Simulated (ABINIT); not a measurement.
# Beyond one shot: GaN (P6_3mc)

Aim: iterate the self-energy on GaN (P6_3mc) and follow the gap from cycle to cycle.

Program: ABINIT 10.8.3. Level of theory: PBE and many-body steps on it, plane waves. Results are calculated unless marked as measured.

The database entry behind the starting cell differs from later determinations by our own check (about 0.3 % short, ideal inner coordinate), so it need not match the best structure at ambient conditions.

## (1) The starting structure

Symmetry: P6_3mc, No. 186, hexagonal system. The conventional cell has a = 3.180 Å, b = 3.180 Å, c = 5.166 Å, α = 90.00°, β = 90.00°, γ = 120.00°. Nearest to Ga lie 4 N at 1.94 to 1.95 Å. Nearest to N lie 4 Ga at 1.94 to 1.95 Å. Farther neighbours and most contacts between anions are not listed.

The cell and positions come from the Crystallography Open Database and are kept as given unless a step says otherwise.

## (2) Empty states on the mesh, 3×3×2 mesh, 66 bands

This step: ABINIT 10.8.3; DFT, PBE, plane waves, norm-conserving pseudopotentials.

The sums over transitions need many empty states on a uniform mesh; this step solves for them.

run.abi reads:

```
acell 3*1.0 Angstrom
rprim 
  3.179999999980 0.000000000005 0.000000000000
  -1.589999999994 2.753960784015 0.000000000000
  0.000000000000 0.000000000000 5.166000000000
ntypat 2
znucl 31 7
natom 4
typat 1 1 2 2
xred 
  0.333333333333 0.666666666667 0.000000000000
  0.666666666667 0.333333333333 0.500000000000
  0.333333333333 0.666666666667 0.375000000000
  0.666666666667 0.333333333333 0.875000000000
pp_dirpath "pseudos"
pseudos "Ga.upf, N.upf"
ecut 45
ngkpt 3 3 2
nshiftk 1
shiftk 0 0 0
kptopt 1
chksymbreak 0
iscf -2
irdden 1
istwfk *1
nband 66
nbdbuf 6
tolwfr 1e-09
nstep 60
prtvol 0
indata_prefix "in"
outdata_prefix "out"
tmpdata_prefix "tmp"
```

Run with:

```
> OMP_NUM_THREADS=1 mpirun -n 6 abinit run.abi > log
```

Numbers of over 12 decimals in the logs are rounded to 6 here.

The log of the run:

```text
.Version 10.8.3 of ABINIT. v10.8.2 released Aug 2026.

 Symmetries : space group P6_3 m c (#186); Bravais hP (primitive hexag.)
[... echo of the input left out ...]
== DATASET  1 ==================================================================
-   mpi_nproc: 6, omp_nthreads: 1 (-1 if OMP is not activated)

--- !DatasetInfo
iteration_state: {dtset: 1, }
dimensions: {natom: 4, nkpt: 6, mband: 66, nsppol: 1, nspinor: 1, nspden: 1, mpw: 4419, }
cutoff_energies: {ecut:  45.0, pawecutdg:  -1.0, }
[...]
1.33002    1.33807    1.46877    1.46877    1.53399    1.60751    1.60751    1.67783
   1.67783    1.68342    1.78998    1.79694    1.93551    1.99602    1.99603    2.03946
   2.09650    2.09792
 prteigrs : prtvol=0 or 1, do not print more k-points.

== END DATASET(S) ==============================================================
================================================================================

 -outvars: echo values of variables after computation  --------
            nband          66
             nkpt           6
          spgroup         186
 [... the other variables as echoed above ...]

 Calculation completed.
```

It took 8.8 s on 6 MPI ranks of AMD EPYC 7B13 (Zen 3), shared host; peak memory 0.46 GiB.

This step gave:

* gap: 1.995 eV
* k of the valence top: 0, 0, 0
* k of the conduction bottom: 0, 0, 0
* least direct gap: 1.995 eV
* k points computed: 6
* lowest point of the top converged band, above the valence top: 39.26 eV

On this mesh the gap is 1.995 eV.

The density comes from a self-consistent run that is not shown.

## (3) Screening, 3×3×2 mesh, 60 bands, screening to 108.8 eV

The RPA dielectric matrix is built and inverted for each q.

This step: RPA screening on PBE, plane waves, norm-conserving pseudopotentials.

Edit run.abi of step 2 so:

```diff
@@ -22,10 +22,11 @@
 chksymbreak 0
-iscf -2
-irdden 1
 istwfk *1
-nband 66
-nbdbuf 6
-tolwfr 1e-09
-nstep 60
-prtvol 0
+occopt 1
+irdwfk 1
+optdriver 3
+nband 60
+ecuteps 4
+inclvkb 2
+awtr 1
+symchi 1
 indata_prefix "in"
```

Run with:

```
> OMP_NUM_THREADS=1 mpirun -n 8 abinit run.abi > log
```

The log of the run:

```text
.Version 10.8.3 of ABINIT. v10.8.2 released Aug 2026.

 Symmetries : space group P6_3 m c (#186); Bravais hP (primitive hexag.)
[... echo of the input left out ...]
== DATASET  1 ==================================================================
-   mpi_nproc: 8, omp_nthreads: 1 (-1 if OMP is not activated)

--- !DatasetInfo
iteration_state: {dtset: 1, }
dimensions: {natom: 4, nkpt: 6, mband: 60, nsppol: 1, nspinor: 1, nspden: 1, mpw: 4419, }
cutoff_energies: {ecut:  45.0, pawecutdg:  -1.0, }
electrons: {nelect:   5.20000000E+01, charge:   0.00000000E+00, occopt:   1.00000000E+00, tsmear:   1.00000000E-02, }

 SCREENING: Calculation of the susceptibility and dielectric matrices

 Based on a program developped by R.W. Godby, V. Olevano, G. Onida, and L. Reining.
 Incorporated in ABINIT by V. Olevano, G.-M. Rignanese, and M. Torrent.
.Using double precision arithmetic ; gwpc =  8

[... cell and pseudopotentials left out ...]
--------------------------------------------------------------------------------

 ==== K-mesh for the wavefunctions ====
 Number of points in the irreducible wedge :     6
[... list of points left out ...]
 Together with 12 symmetry operations and time-reversal symmetry
 yields    18 points in the full Brillouin Zone.

 ==== Q-mesh for the screening function ====
 Number of points in the irreducible wedge :     6
[... list of points left out ...]
 Together with 12 symmetry operations and time-reversal symmetry
 yields    18 points in the full Brillouin Zone.

 setmesh: FFT mesh size selected  =    24x   24x   40
          total number of points  =        23040

 vcoul_init : cutoff-mode = AUXILIARY_FUNCTION
 q-points for optical limit:   1
     1)      0.000010    0.000020    0.000030

- screening: taking advantage of time-reversal symmetry
- Maximum band index for partially occupied states nbvw = 26
- Remaining bands to be divided among processors   nbcw = 34
- Number of bands treated by each node ~4

 Number of electrons calculated from density =   52.0000; Expected =   52.0000
 average of density, n =  0.170321
 r_s =    1.1191
 omega_plasma =   39.8097 [eV]

 calculating chi0 at frequencies [eV] :
  1    0.000000E+00    0.000000E+00
  2    0.000000E+00    3.980974E+01

--------------------------------------------------------------------------------
  q-point number  1        q = ( 0.000000, 0.000000, 0.000000) [r.l.u.]
--------------------------------------------------------------------------------
[... chi0 elements left out ...]
 For q-point:  0.000010 0.000020 0.000030
  dielectric constant =   9.4641
  dielectric constant without local fields =  10.1255

  Average fulfillment of the sum rule on Im[epsilon] for q-point    1 :     23.26  [%]
[... wings left out ...]
  q-point number  2        q = ( 0.333333, 0.000000, 0.000000) [r.l.u.]
--------------------------------------------------------------------------------
[... chi0 elements left out ...]
  Average fulfillment of the sum rule on Im[epsilon] for q-point    2 :     27.19  [%]

 [... 4 further q-points ...]
```

Run time: 7.1 s. Hardware: 8 MPI ranks; peak memory 1.3 GiB.

Numbers from this step:

```yaml
eps_infinity_with_local_fields_on_this_mesh_along_the_program_s_q_direction: 9.464
the_same_without_local_fields: 10.13
plasma_frequency: 39.81 eV
plane_waves_in_the_screening_matrix: 111
```

Local fields lower ε∞ by 7 %. On a Γ-centred mesh this coarse the value itself is usually too large, while a short band sum pulls it down.

## (4) G0W0

The self-energy is evaluated for the states that the input lists, and the levels follow from it, in one-shot runs by the linearised quasiparticle equation.

This step: G0W0 on PBE, plane waves, norm-conserving pseudopotentials.

Edit run.abi of step 3 so:

```diff
@@ -25,8 +25,15 @@
 irdwfk 1
-optdriver 3
+optdriver 4
 nband 60
+gwcalctyp 0
+ecutsigx 45
+symsigma 1
+nkptgw 1
+kptgw 
+  0.0000000000 0.0000000000 0.0000000000
+bdgw 
+  25 28
 ecuteps 4
-inclvkb 2
-awtr 1
-symchi 1
+irdscr 1
+ppmodel 1
 indata_prefix "in"
```

The log of the run:

```text
.Version 10.8.3 of ABINIT. v10.8.2 released Aug 2026.

 Symmetries : space group P6_3 m c (#186); Bravais hP (primitive hexag.)
[... echo of the input left out ...]
== DATASET  1 ==================================================================
-   mpi_nproc: 8, omp_nthreads: 1 (-1 if OMP is not activated)

--- !DatasetInfo
iteration_state: {dtset: 1, }
dimensions: {natom: 4, nkpt: 6, mband: 60, nsppol: 1, nspinor: 1, nspden: 1, mpw: 4419, }
cutoff_energies: {ecut:  45.0, pawecutdg:  -1.0, }
electrons: {nelect:   5.20000000E+01, charge:   0.00000000E+00, occopt:   1.00000000E+00, tsmear:   1.00000000E-02, }

 SIGMA: Calculation of the GW corrections

 Based on a program developped by R.W. Godby, V. Olevano, G. Onida, and L. Reining.
 Incorporated in ABINIT by V. Olevano, G.-M. Rignanese, and M. Torrent.
.Using double precision arithmetic ; gwpc =  8

[... cell and pseudopotentials left out ...]
--------------------------------------------------------------------------------

 ==== K-mesh for the wavefunctions ====
 Number of points in the irreducible wedge :     6
[... list of points left out ...]
 Together with 12 symmetry operations and time-reversal symmetry
 yields    18 points in the full Brillouin Zone.

 ==== Q-mesh for screening function ====
 Number of points in the irreducible wedge :     6
[... list of points left out ...]
 Together with 12 symmetry operations and time-reversal symmetry
 yields    18 points in the full Brillouin Zone.

 vcoul_init : cutoff-mode = AUXILIARY_FUNCTION
 q-points for optical limit:   1
     1)      0.000010    0.000020    0.000030
 setmesh: FFT mesh size selected  =    32x   32x   60
          total number of points  =        61440

 Number of electrons calculated from density =   52.0000; Expected =   52.0000
 average of density, n =  0.170321
 r_s =    1.1191
 omega_plasma =   39.8097 [eV]

 === KS Band Gaps ===
  >>>> For spin  1
   Minimum direct gap =   1.9947 [eV], located at k-point      :   0.0000  0.0000  0.0000
   Fundamental gap    =   1.9947 [eV], Top of valence bands at :   0.0000  0.0000  0.0000
                                       Bottom of conduction at :   0.0000  0.0000  0.0000
 SIGMA fundamental parameters:
 PLASMON POLE MODEL  1
 number of plane-waves for SigmaX                 4367
 number of plane-waves for SigmaC and W            111
 number of plane-waves for wavefunctions          4367
 number of bands                                    60
 number of independent spin polarizations            1
 number of spinorial components                      1
 number of k-points in IBZ                           6
 number of q-points in IBZ                           6
 number of symmetry operations                      12
 number of k-points in BZ                           18
 number of q-points in BZ                           18
 number of frequencies for dSigma/dE                 9
 frequency step for dSigma/dE [eV]                0.25
 number of omega for Sigma on real axis              0
 max omega for Sigma on real axis  [eV]           0.00
 zcut for avoiding poles [eV]                     0.10

 EPSILON^-1 parameters (SCR file):
 dimension of the eps^-1 matrix on file            111
 dimension of the eps^-1 matrix used               111
 number of plane-waves for wavefunctions          4367
 number of bands                                    60
 number of q-points in IBZ                           6
 number of frequencies                               2
 number of real frequencies                          1
 number of imag frequencies                          1

 matrix elements of self-energy operator (all in [eV])

 Perturbative Calculation

--- !SelfEnergy_ee
iteration_state: {dtset: 1, }
kpoint     : [   0.000,    0.000,    0.000, ]
spin       : 1
KS_gap     :    1.995
QP_gap     :    2.719
Delta_QP_KS:    0.725
data: !SigmaeeData |
     Band     E0 <VxcDFT>   SigX SigC(E0)      Z dSigC/dE  Sig(E)    E-E0       E
       25   7.035 -19.170 -22.692   3.884   0.797  -0.255 -18.882   0.288   7.323
       26   7.035 -19.170 -22.692   3.884   0.797  -0.255 -18.882   0.288   7.323
       27   9.029 -14.201  -9.579  -3.389   0.822  -0.217 -13.188   1.013  10.042
       28  11.364 -13.972  -8.636  -3.862   0.830  -0.204 -12.748   1.224  12.587

== END DATASET(S) ==============================================================
================================================================================

 -outvars: echo values of variables after computation  --------
           etotal      0.0000000000E+00
            nband          60
             nkpt           6
          spgroup         186
 [... the other variables as echoed above ...]

 Calculation completed.
```

Run time: 3.5 s. Hardware: 8 MPI ranks; peak memory 0.88 GiB.

Numbers from this step:

```yaml
g0w0_gap_on_the_points_computed: 2.719 eV
starting_gap_on_the_mesh: 1.995 eV
k_of_the_valence_top: 0, 0, 0
k_of_the_conduction_bottom: 0, 0, 0
z_at_the_valence_top: 0.797
z_at_the_conduction_bottom: 0.822
least_direct_g0w0_gap_on_the_computed_points: 2.719 eV
```

The gap on the mesh goes from 1.99 eV to 2.72 eV, a correction of +0.72 eV.

## (5) QSGW, cycle 1

This step: QSGW on PBE, plane waves, norm-conserving pseudopotentials.

Edit run.abi of step 4 so:

```diff
@@ -27,10 +27,20 @@
 nband 60
-gwcalctyp 0
+gwcalctyp 28
 ecutsigx 45
-symsigma 1
-nkptgw 1
+symsigma 0
+nkptgw 6
 kptgw 
   0.0000000000 0.0000000000 0.0000000000
+  0.3333333333 0.0000000000 0.0000000000
+  0.3333333333 0.3333333333 0.0000000000
+  0.0000000000 0.0000000000 0.5000000000
+  0.3333333333 0.0000000000 0.5000000000
+  0.3333333333 0.3333333333 0.5000000000
 bdgw 
-  25 28
+  21 34
+  21 34
+  21 34
+  21 34
+  21 34
+  21 34
 ecuteps 4
@@ -38,2 +48,3 @@
 ppmodel 1
+rhoqpmix 0.3
 indata_prefix "in"
```

The log of the run:

```text
.Version 10.8.3 of ABINIT. v10.8.2 released Aug 2026.

 Symmetries : space group P6_3 m c (#186); Bravais hP (primitive hexag.)
[... echo of the input left out ...]
== DATASET  1 ==================================================================
-   mpi_nproc: 8, omp_nthreads: 1 (-1 if OMP is not activated)

--- !DatasetInfo
iteration_state: {dtset: 1, }
dimensions: {natom: 4, nkpt: 6, mband: 60, nsppol: 1, nspinor: 1, nspden: 1, mpw: 4419, }
cutoff_energies: {ecut:  45.0, pawecutdg:  -1.0, }
electrons: {nelect:   5.20000000E+01, charge:   0.00000000E+00, occopt:   1.00000000E+00, tsmear:   1.00000000E-02, }

 SIGMA: Calculation of the GW corrections

 Based on a program developped by R.W. Godby, V. Olevano, G. Onida, and L. Reining.
 Incorporated in ABINIT by V. Olevano, G.-M. Rignanese, and M. Torrent.
.Using double precision arithmetic ; gwpc =  8

[... cell and pseudopotentials left out ...]
--------------------------------------------------------------------------------

 ==== K-mesh for the wavefunctions ====
 Number of points in the irreducible wedge :     6
[... list of points left out ...]
 Together with 12 symmetry operations and time-reversal symmetry
 yields    18 points in the full Brillouin Zone.

 ==== Q-mesh for screening function ====
 Number of points in the irreducible wedge :     6
[... list of points left out ...]
 Together with 12 symmetry operations and time-reversal symmetry
 yields    18 points in the full Brillouin Zone.

 vcoul_init : cutoff-mode = AUXILIARY_FUNCTION
 q-points for optical limit:   1
     1)      0.000010    0.000020    0.000030
 setmesh: FFT mesh size selected  =    32x   32x   60
          total number of points  =        61440

 Number of electrons calculated from density =   52.0000; Expected =   52.0000
[...]
KS_gap     :    6.567
QP_gap     :    7.765
Delta_QP_KS:    1.198
data: !SigmaeeData |
     Band     E_DFT   <VxcDFT>   E(N-1)  <Hhartree>   SigX  SigC[E(N-1)]    Z     dSigC/dE  Sig[E(N)]  DeltaE  E(N)_pert E(N)_diago
[...]
--- !SelfEnergy_ee
iteration_state: {dtset: 1, }
kpoint     : [   0.333,    0.333,    0.500, ]
spin       : 1
KS_gap     :    8.027
QP_gap     :    9.365
Delta_QP_KS:    1.339
data: !SigmaeeData |
     Band     E_DFT   <VxcDFT>   E(N-1)  <Hhartree>   SigX  SigC[E(N-1)]    Z     dSigC/dE  Sig[E(N)]  DeltaE  E(N)_pert E(N)_diago
[...]
33    21.104   -11.329    21.104    32.433    -5.226    -4.670     1.000     0.000    -9.896     1.433    22.537    22.557
       34    21.104   -11.329    21.104    32.433    -5.227    -4.674     1.000     0.000    -9.901     1.428    22.532    22.568

 New Fermi energy :        3.244745E-01 Ha ,    8.829401E+00 eV

 === QP Band Gaps ===
  >>>> For spin  1
   Minimum direct gap =   2.8650 [eV], located at k-point      :   0.0000  0.0000  0.0000
   Fundamental gap    =   2.8650 [eV], Top of valence bands at :   0.0000  0.0000  0.0000
                                       Bottom of conduction at :   0.0000  0.0000  0.0000

 writing QP data on file : out_QPS

 Convergence of QP corrections
 >>>>> For spin  1 <<<<<
.  kptgw no:  1; Maximum DeltaE = (   0.000   0.000) for band index:  9
.  kptgw no:  2; Maximum DeltaE = (   0.417  -0.000) for band index: 10
.  kptgw no:  3; Maximum DeltaE = (  -0.328  -0.000) for band index:  9
.  kptgw no:  4; Maximum DeltaE = (  -0.193  -0.000) for band index: 10
.  kptgw no:  5; Maximum DeltaE = (   1.572   0.000) for band index: 14
.  kptgw no:  6; Maximum DeltaE = (   0.043   0.000) for band index: 12

== END DATASET(S) ==============================================================
================================================================================

 -outvars: echo values of variables after computation  --------
           etotal      0.0000000000E+00
            nband          60
             nkpt           6
          spgroup         186
 [... the other variables as echoed above ...]

 Calculation completed.
```

Run time: 20 s. Hardware: 8 MPI ranks; peak memory 1.9 GiB; 2.6 min of CPU time.

Numbers from this step:

```yaml
quasiparticle_gap_on_the_mesh: 2.865 eV
gap_of_the_density_functional_on_the_mesh: 1.995 eV
k_of_the_valence_top: 0, 0, 0
k_of_the_conduction_bottom: 0, 0, 0
z_at_the_valence_top: 1
z_at_the_conduction_bottom: 1
least_direct_quasiparticle_gap_on_the_computed_points: 2.865 eV
```

Against G0W0 in ABINIT (3×3×2 mesh, 60 bands, screening to 108.8 eV, Godby-Needs plasmon pole), the gap moves by +0.146 eV.

[end of part 1 of 3]

[Paths, hosts, dates, memory and timing lines, banners, echoed tables and standing remarks are left out of the program output.]

[Logs are printed without paths, hosts, clocks, repeated set-up lines and the standing remarks that a program may print on its own settings, such as how far it seeks lower states.]

[Runs of the session that timed out or met a known fault of the program may be left out.]

[Hosts, paths, dates, database ids (printed as entryN), source tags and the programs' standing remarks are cut or masked in the printed files.]

[G0W0 gaps are taken among the corrected bands and points alone; a level outside them can change the order at an edge.]

[Where the unnamed code stands beside ABINIT at settings called matched, ABINIT's density can come from a denser mesh and the files from another edition; pairs whose starting gaps differed by over 0.03 eV were left out, so agreement reads better than it is.]
